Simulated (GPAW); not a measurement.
# Te2Mo (2H monolayer): G0W0 with GPAW, start to end

Aim: the G0W0 gap of Te2Mo (2H monolayer) on LDA, step by step.

Program: GPAW 26.7.0. Level of theory: LDA and many-body steps on it, plane waves. Results are calculated unless marked as measured.

**Experimental background.**

- Gap 1.175 eV: optical gap, A:1s exciton energy at zero field; optical transmission; 4 K; monolayer (exfoliated monolayer encapsulated in hBN) (“Revealing exciton masses and dielectric properties of monolayer semiconductors with high magnetic fields”, 2019, pmc:6744484).

- Gap 1.352 ± 0.003 eV: free-particle direct gap at K; magneto-absorption of Rydberg excitons; 4 K; monolayer (exfoliated monolayer encapsulated in hBN; kappa assumed 4.4) (“Revealing exciton masses and dielectric properties of monolayer semiconductors with high magnetic fields”, 2019, pmc:6744484).

- Gap 1.9 eV: quasiparticle gap from dI/dV spectrum; scanning tunneling spectroscopy; 9 K; monolayer (MBE-grown monolayer on HOPG, 1H domain) on HOPG (“Electronic Janus lattice and kagome-like bands in coloring-triangular MoTe2 monolayers”, 2023, pmc:10562484).

- Gap 1.1 eV: direct optical gap (A exciton) from PL; photoluminescence; 300 K; monolayer (exfoliated monolayer on 90 nm SiO2/Si) on SiO2/Si (“Direct versus indirect band gap emission and exciton-exciton annihilation in atomically thin molybdenum ditelluride (MoTe2)”, 2016, arxiv:1602.03071).

Most raw output is cut from this account.

## 1. Set-up

The cell holds 3 atoms: 1 Mo and 2 Te. Its edges and angles: a = 3.961 Å, b = 3.961 Å, c = 14.900 Å, α = 90.0°, β = 90.0°, γ = 120.0°. Vacuum lies along c.

The start is a generated structure, not a measured one. Spin-orbit coupling is left out unless a step names it.

## 2. Relaxation

This step: GPAW 26.7.0; DFT, LDA, plane waves, PAW.

A relaxation at this level of theory: leftover forces would pass straight into the levels.

The input, run.py:

```python
import json
import numpy as np
from gpaw.mpi import world
from ase import Atoms
from ase.constraints import FixSymmetry
from ase.filters import FrechetCellFilter
from ase.optimize import BFGS
from gpaw import GPAW, PW, FermiDirac

atoms = Atoms(['Mo', 'Te', 'Te'],
    cell=[[3.9606499400, 0.0000000000, 0.0000000000],
      [-1.9803249700, 3.4300234635, 0.0000000000],
      [0.0000000000, 0.0000000000, 14.9000000000]],
    scaled_positions=[[0.3333333333, 0.6666666667, 0.5000000000],
      [0.6666666667, 0.3333333333, 0.6297681637],
      [0.6666666667, 0.3333333333, 0.3702318363]],
    pbc=(True, True, False))
atoms.set_constraint(FixSymmetry(atoms))
atoms.calc = GPAW(mode=PW(550),
    xc='LDA',
    kpts={'size': (9, 9, 1), 'gamma': True},
    occupations=FermiDirac(0.02),
    convergence={'density': 1e-5},
    txt='relax.txt')
steps = []
opt = BFGS(FrechetCellFilter(atoms, mask=[1, 1, 0, 0, 0, 1]), logfile='bfgs.log')
opt.attach(lambda: steps.append([atoms.get_potential_energy(), atoms.cell[:], atoms.positions.copy(), atoms.get_forces()]))
converged = opt.run(fmax=0.03, steps=50)
res = {'converged': bool(converged), 'steps': steps, 'cell': atoms.cell[:], 'frac': atoms.get_scaled_positions()}

if world.rank == 0:
    with open('result.json', 'w') as f:
        json.dump(res, f, default=lambda x: x.tolist())
```

Started as:

```bash
$ mpirun -n 4 gpaw python run.py
```

It took 63 s on 4 MPI ranks of Arm Neoverse V1, shared host; peak memory 0.98 GiB.

The steps of the relaxation:

| step | energy less that of the first step (eV) | largest force (eV/Å) |
| --- | --- | --- |
| 1 | 0.0000 | 2.7246 |
| 2 | -0.5439 | 2.4240 |
| 3 | -1.9574 | 0.3031 |
| 4 | -2.0359 | 1.2858 |
| 5 | -2.0822 | 0.5899 |
| 6 | -2.1028 | 0.4118 |
| 7 | -2.1584 | 0.0719 |
| 8 | -2.1614 | 0.0510 |
| 9 | -2.1616 | 0.0095 |

The atoms that moved most (Å):

| atom | dx | dy | dz | length |
| --- | --- | --- | --- | --- |
| Te2 | 0.000 | 0.000 | -0.142 | 0.142 |
| Te3 | 0.000 | 0.000 | 0.142 | 0.142 |

The relaxed structure:

```xyz
3
Lattice="3.4554 0.0000 0.0000 -1.7277 2.9924 0.0000 0.0000 0.0000 14.9000" Properties=species:S:1:pos:R:3
Mo    0.0000    1.9950    7.4500
Te    1.7277    0.9975    9.2417
Te    1.7277    0.9975    5.6583
```

## 3. Ground state

The ground-state density comes first.

The input, run.py:

```python
import json
import numpy as np
from gpaw.mpi import world
from ase import Atoms
from gpaw import GPAW, PW, FermiDirac

atoms = Atoms(['Mo', 'Te', 'Te'],
    cell=[[3.4553562497, 0.0000000000, 0.0000000000],
      [-1.7276781248, 2.9924262913, 0.0000000000],
      [0.0000000000, 0.0000000000, 14.9000000000]],
    scaled_positions=[[0.3333333333, 0.6666666667, 0.5000000000],
      [0.6666666667, 0.3333333333, 0.6202477674],
      [0.6666666667, 0.3333333333, 0.3797522326]],
    pbc=(True, True, False))
calc = GPAW(mode=PW(450),
    xc='LDA',
    kpts={'size': (12, 12, 1), 'gamma': True},
    occupations=FermiDirac(0.001),
    nbands=-7,
    convergence={'density': 1e-6, 'bands': -3},
    maxiter=100,
    txt='gs.txt')
atoms.calc = calc
res = {'energy': atoms.get_potential_energy()}
kpts = calc.get_ibz_k_points()
res['kpts'] = kpts
res['eigenvalues'] = [calc.get_eigenvalues(kpt=k) for k in range(len(kpts))]
res['n_electrons'] = calc.get_number_of_electrons()
calc.write('gs.gpw')

if world.rank == 0:
    with open('result.json', 'w') as f:
        json.dump(res, f, default=lambda x: x.tolist())
```

Started as:

```bash
$ mpirun -n 4 gpaw python run.py
```

The job ended after 10 s (4 MPI ranks; peak memory 0.72 GiB).

Numbers from this step:

```yaml
total_energy: -21.05 eV
gap: 1.249 eV
k_of_the_valence_top: 0.3333, 0.3333, 0
k_of_the_conduction_bottom: 0.3333, 0.3333, 0
least_direct_gap: 1.249 eV
```

The gap is direct, at (0.333, 0.333, 0.000).

## 4. Empty states on the mesh, 9×9×1 mesh, 260 bands

The sums over transitions need many empty states on a uniform mesh; this step solves for them.

The input, run.py:

```python
import json
import numpy as np
from gpaw.mpi import world
from gpaw import GPAW

calc = GPAW('gs.gpw').fixed_density(kpts={'size': (9, 9, 1), 'gamma': True},
    parallel={'domain': 1, 'band': 1},
    txt='nscf.txt')
calc.diagonalize_full_hamiltonian(nbands=260)
calc.write('full.gpw', mode='all')
res = {}
kpts = calc.get_ibz_k_points()
res['kpts'] = kpts
res['eigenvalues'] = [calc.get_eigenvalues(kpt=k) for k in range(len(kpts))]
res['n_electrons'] = calc.get_number_of_electrons()

if world.rank == 0:
    with open('result.json', 'w') as f:
        json.dump(res, f, default=lambda x: x.tolist())
```

Started as:

```bash
$ mpirun -n 4 gpaw python run.py
```

Wall time 1.8 min (4 MPI ranks); peak memory 4.3 GiB.

This step gave:

```
gap                                                           : 1.249 eV
k of the valence top                                          : 0.3333, 0.3333, 0
k of the conduction bottom                                    : 0.3333, 0.3333, 0
least direct gap                                              : 1.249 eV
k points computed                                             : 12
lowest point of the top converged band, above the valence top : 74.2948 eV
```

On this mesh the gap is 1.249 eV.

## 5. Screening and self-energy, 9×9×1 mesh, 116 bands, screening to 48 eV

G0W0 replaces the xc potential by the self-energy, built once from these orbitals. Only a window of levels is corrected, while the sums run over the empty bands that the input names.

This step: G0W0 on LDA, plane waves, PAW.

The input, run.py:

```python
import json
import numpy as np
from gpaw.mpi import world
from gpaw.response.g0w0 import G0W0

gw = G0W0('full.gpw',
    filename='gw',
    kpts=[0, 6],
    bands=(11, 15),
    ecut=48,
    nbands=116,
    truncation='2D',
    integrate_gamma='sphere',
    q0_correction=True,
    frequencies={'type': 'nonlinear', 'domega0': 0.15, 'omega2': 15.0},
    eta=0.1,
    nblocksmax=True)
gw.calculate()
res = {mode: {k: v for k, v in r.items() if k != 'sigma_eskwn'}
       for mode, r in gw.all_results.items()}

if world.rank == 0:
    with open('result.json', 'w') as f:
        json.dump(res, f, default=lambda x: x.tolist())
```

Started as:

```bash
$ mpirun -n 4 gpaw python run.py
```

It took 2.5 min on 4 MPI ranks; peak memory 1.9 GiB.

This step gave:

```yaml
g0w0_gap_on_the_points_computed: 1.997 eV
least_direct_g0w0_gap_on_the_computed_points: 1.997 eV
z_at_the_valence_top: 0.7128
z_at_the_conduction_bottom: 0.7105
starting_gap_on_the_mesh: 1.249 eV
k_of_the_valence_top: 0.3333, 0.3333, 0
k_of_the_conduction_bottom: 0.3333, 0.3333, 0
```

The gap on the mesh goes from 1.25 eV to 2.00 eV, a correction of +0.75 eV.

Limits: finite bands, cutoff and mesh; no spin-orbit coupling. v1 is the top filled band, c1 the lowest empty one. Levels before and after the correction, in eV, zero at the valence-band top of each column:

|  | conduction bottom | valence top |
| --- | --- | --- |
| Kohn-Sham | 1.25 | 0.00 |
| G0W0 | 2.00 | 0.00 |

|  | level | energy (eV) |
| --- | --- | --- |
| Kohn-Sham | (0.333 0.333 0) v2 | -1.749 |
| Kohn-Sham | (0.333 0.333 0) v1 | 0.000 |
| Kohn-Sham | (0.333 0.333 0) c1 | 1.249 |
| Kohn-Sham | (0.333 0.333 0) c2 | 1.887 |
| G0W0 | (0.333 0.333 0) v2 | -2.138 |
| G0W0 | (0.333 0.333 0) v1 | 0.000 |
| G0W0 | (0.333 0.333 0) c1 | 1.997 |
| G0W0 | (0.333 0.333 0) c2 | 2.479 |

## 6. Where the time went

Times are wall times on 4 MPI ranks of Arm Neoverse V1, shared host, good to a factor of about two.

| step | time | share | memory (GiB) |
| --- | --- | --- | --- |
| relaxation | 63 s | 19 % | 0.98 |
| ground state | 10 s | 3 % | 0.72 |
| empty states on the mesh | 1.8 min | 33 % | 4.3 |
| screening and self-energy | 2.5 min | 45 % | 1.9 |

## 7. Results

```
LDA gap              : 1.25 eV, direct
G0W0 gap on the mesh : 2.00 eV
GW settings          : 9×9×1 mesh, 116 bands, screening to 48 eV, full frequency, Hilbert transform
known limits         : not at the basis limit; no spin-orbit coupling
```

G0W0 moves the gap on the mesh from 1.25 eV to 2.00 eV (+0.75 eV), with Z of 0.71 and 0.71 at the edges. Only 2 of the mesh's irreducible points were corrected, so a valley elsewhere could overtake. Against experiment, by G0W0@LDA: the direct gap of 2.00 eV lies +0.82 eV from the measured 1.175 eV (exciton, 4 K, encapsulated, 2019); the direct gap of 2.00 eV lies +0.65 eV from the measured 1.352 ± 0.003 eV (electronic, 4 K, encapsulated, 2019); the gap of 2.00 eV lies +0.10 eV from the measured 1.9 eV (electronic, 9 K, on HOPG, 2023); the direct gap of 2.00 eV lies +0.90 eV from the measured 1.1 eV (exciton, 300 K, on SiO2/Si, 2016). An exciton line or allowed optical edge lies below the quasiparticle gap by the binding energy; a forbidden edge can push the onset above it. The computed sheet is free-standing; a substrate or cover screens it further and lowers both gap and binding, while the exciton line moves little. The calculation has static nuclei and no excitons; a measured gap holds zero-point and thermal motion, which mostly lowers it. A miss this large is more than these effects usually give: the weak screening of a free sheet binds excitons tightly, and optical edges lie far under the quasiparticle gap. With atoms this heavy the missing spin-orbit coupling can matter too. Bands and cutoff are finite, so the gap is not at the basis limit. The miss can reach some tenths of an eV and take either sign; the mesh is an error of its own. These stock PAW sets were not made for GW; the filled d or f shell of Te lies in the frozen core, which bears on start and correction. In the G0W0 run levels were corrected at 2 k points alone, so a gap called «on the mesh» is the least over those, and an edge elsewhere would be missed.

[Paths, hosts, dates, memory and timing lines, banners, echoed tables and standing remarks are left out of the program output.]

[Logs are printed without paths, hosts, clocks, repeated set-up lines and the standing remarks that a program may print on its own settings, such as how far it seeks lower states.]

[Runs of the session that timed out or met a known fault of the program may be left out.]

[Hosts, paths, dates, database ids (printed as entryN), source tags and the programs' standing remarks are cut or masked in the printed files.]
